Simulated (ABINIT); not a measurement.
Two runs on AlGaN2 (P-4m2).

The structure is tetragonal, space group P-4m2 (No. 115). The conventional cell has a = 3.141 Å, b = 3.141 Å, c = 4.424 Å, α = 90.00°, β = 90.00°, γ = 90.00°. Nearest to Al lie 4 N at 1.89 Å. Nearest to Ga lie 4 N at 1.95 Å. Nearest to N lie 2 Al at 1.89 Å and 2 Ga at 1.95 Å. Farther neighbours and most contacts between anions are not listed.

```xyz
4
Lattice="3.1409 0.0000 0.0000 0.0000 3.1409 0.0000 0.0000 0.0000 4.4238" Properties=species:S:1:pos:R:3 pbc="T T T"
Al    1.5704    1.5704    2.2119
Ga    0.0000    0.0000    0.0000
N     1.5704    0.0000    3.2660
N     0.0000    1.5704    1.1579
```

The cell and positions are those that the Materials Project relaxed with its own functionals (PBE, PBE+U or r2SCAN), kept fixed.

The first (ABINIT, G0W0 on LDA, norm-conserving files, 4×4×2 mesh, 45 bands, screening to 106.1 eV, Godby-Needs plasmon pole) moved the gap on the mesh from 2.87 eV to 4.17 eV.

Q: What gap does the second give (ABINIT, evGW on LDA, norm-conserving files, 4×4×2 mesh, 45 bands, screening to 106.1 eV, Godby-Needs plasmon pole, carried to self-consistency)?

4.72 eV, that is +0.55 eV from the first. Updating W too weakens the screening and widens the gap further.

The 4×4×2 mesh is coarse for this cell, which bears on the long-range parts of exchange and screening.

In the updated screening the q = 0 part is built from Kohn-Sham bands under a rigid shift, the other q from the quasiparticle levels.

Wall times in the study that this comes from, which may hold more runs than are used here (ABINIT, LDA, AlGaN2, 4 atoms, cutoff 45 Ha), all on 4 MPI ranks of Arm Neoverse V1, shared host:

| run | k-mesh | bands | screening cutoff | frequencies | runs | wall time |
| --- | --- | --- | --- | --- | --- | --- |
| SCF | 6×6×6 | – | – | – | 1 | 44 s |
| states at fixed density | 4×4×2 | 49 | – | – | 1 | 16 s |
| screening | 4×4×2 | 45 | 3.9 Ha | plasmon pole | 1 | 16 s |
| G0W0 self-energy | 4×4×2 | 45 | 3.9 Ha | plasmon pole | 1 | 4 s |
| screening, one cycle | 4×4×2 | 45 | 3.9 Ha | plasmon pole | 6 | 6.8 to 13 s each |
| evGW self-energy, one cycle | 4×4×2 | 45 | 3.9 Ha | plasmon pole | 3 | 41 s each |

Each time is that of one step. Some steps read the files of earlier runs, which need not all be listed here.

[Paths, hosts, dates, memory and timing lines, banners, echoed tables and standing remarks are left out of the program output.]

[Logs are printed without paths, hosts, clocks, repeated set-up lines and the standing remarks that a program may print on its own settings, such as how far it seeks lower states.]

[Runs of the session that timed out or met a known fault of the program may be left out.]

[Hosts, paths, dates, database ids (printed as entryN), source tags and the programs' standing remarks are cut or masked in the printed files.]

[G0W0 gaps are taken among the corrected bands and points alone; a level outside them can change the order at an edge.]

[Where the unnamed code stands beside ABINIT at settings called matched, ABINIT's density can come from a denser mesh and the files from another edition; pairs whose starting gaps differed by over 0.03 eV were left out, so agreement reads better than it is.]
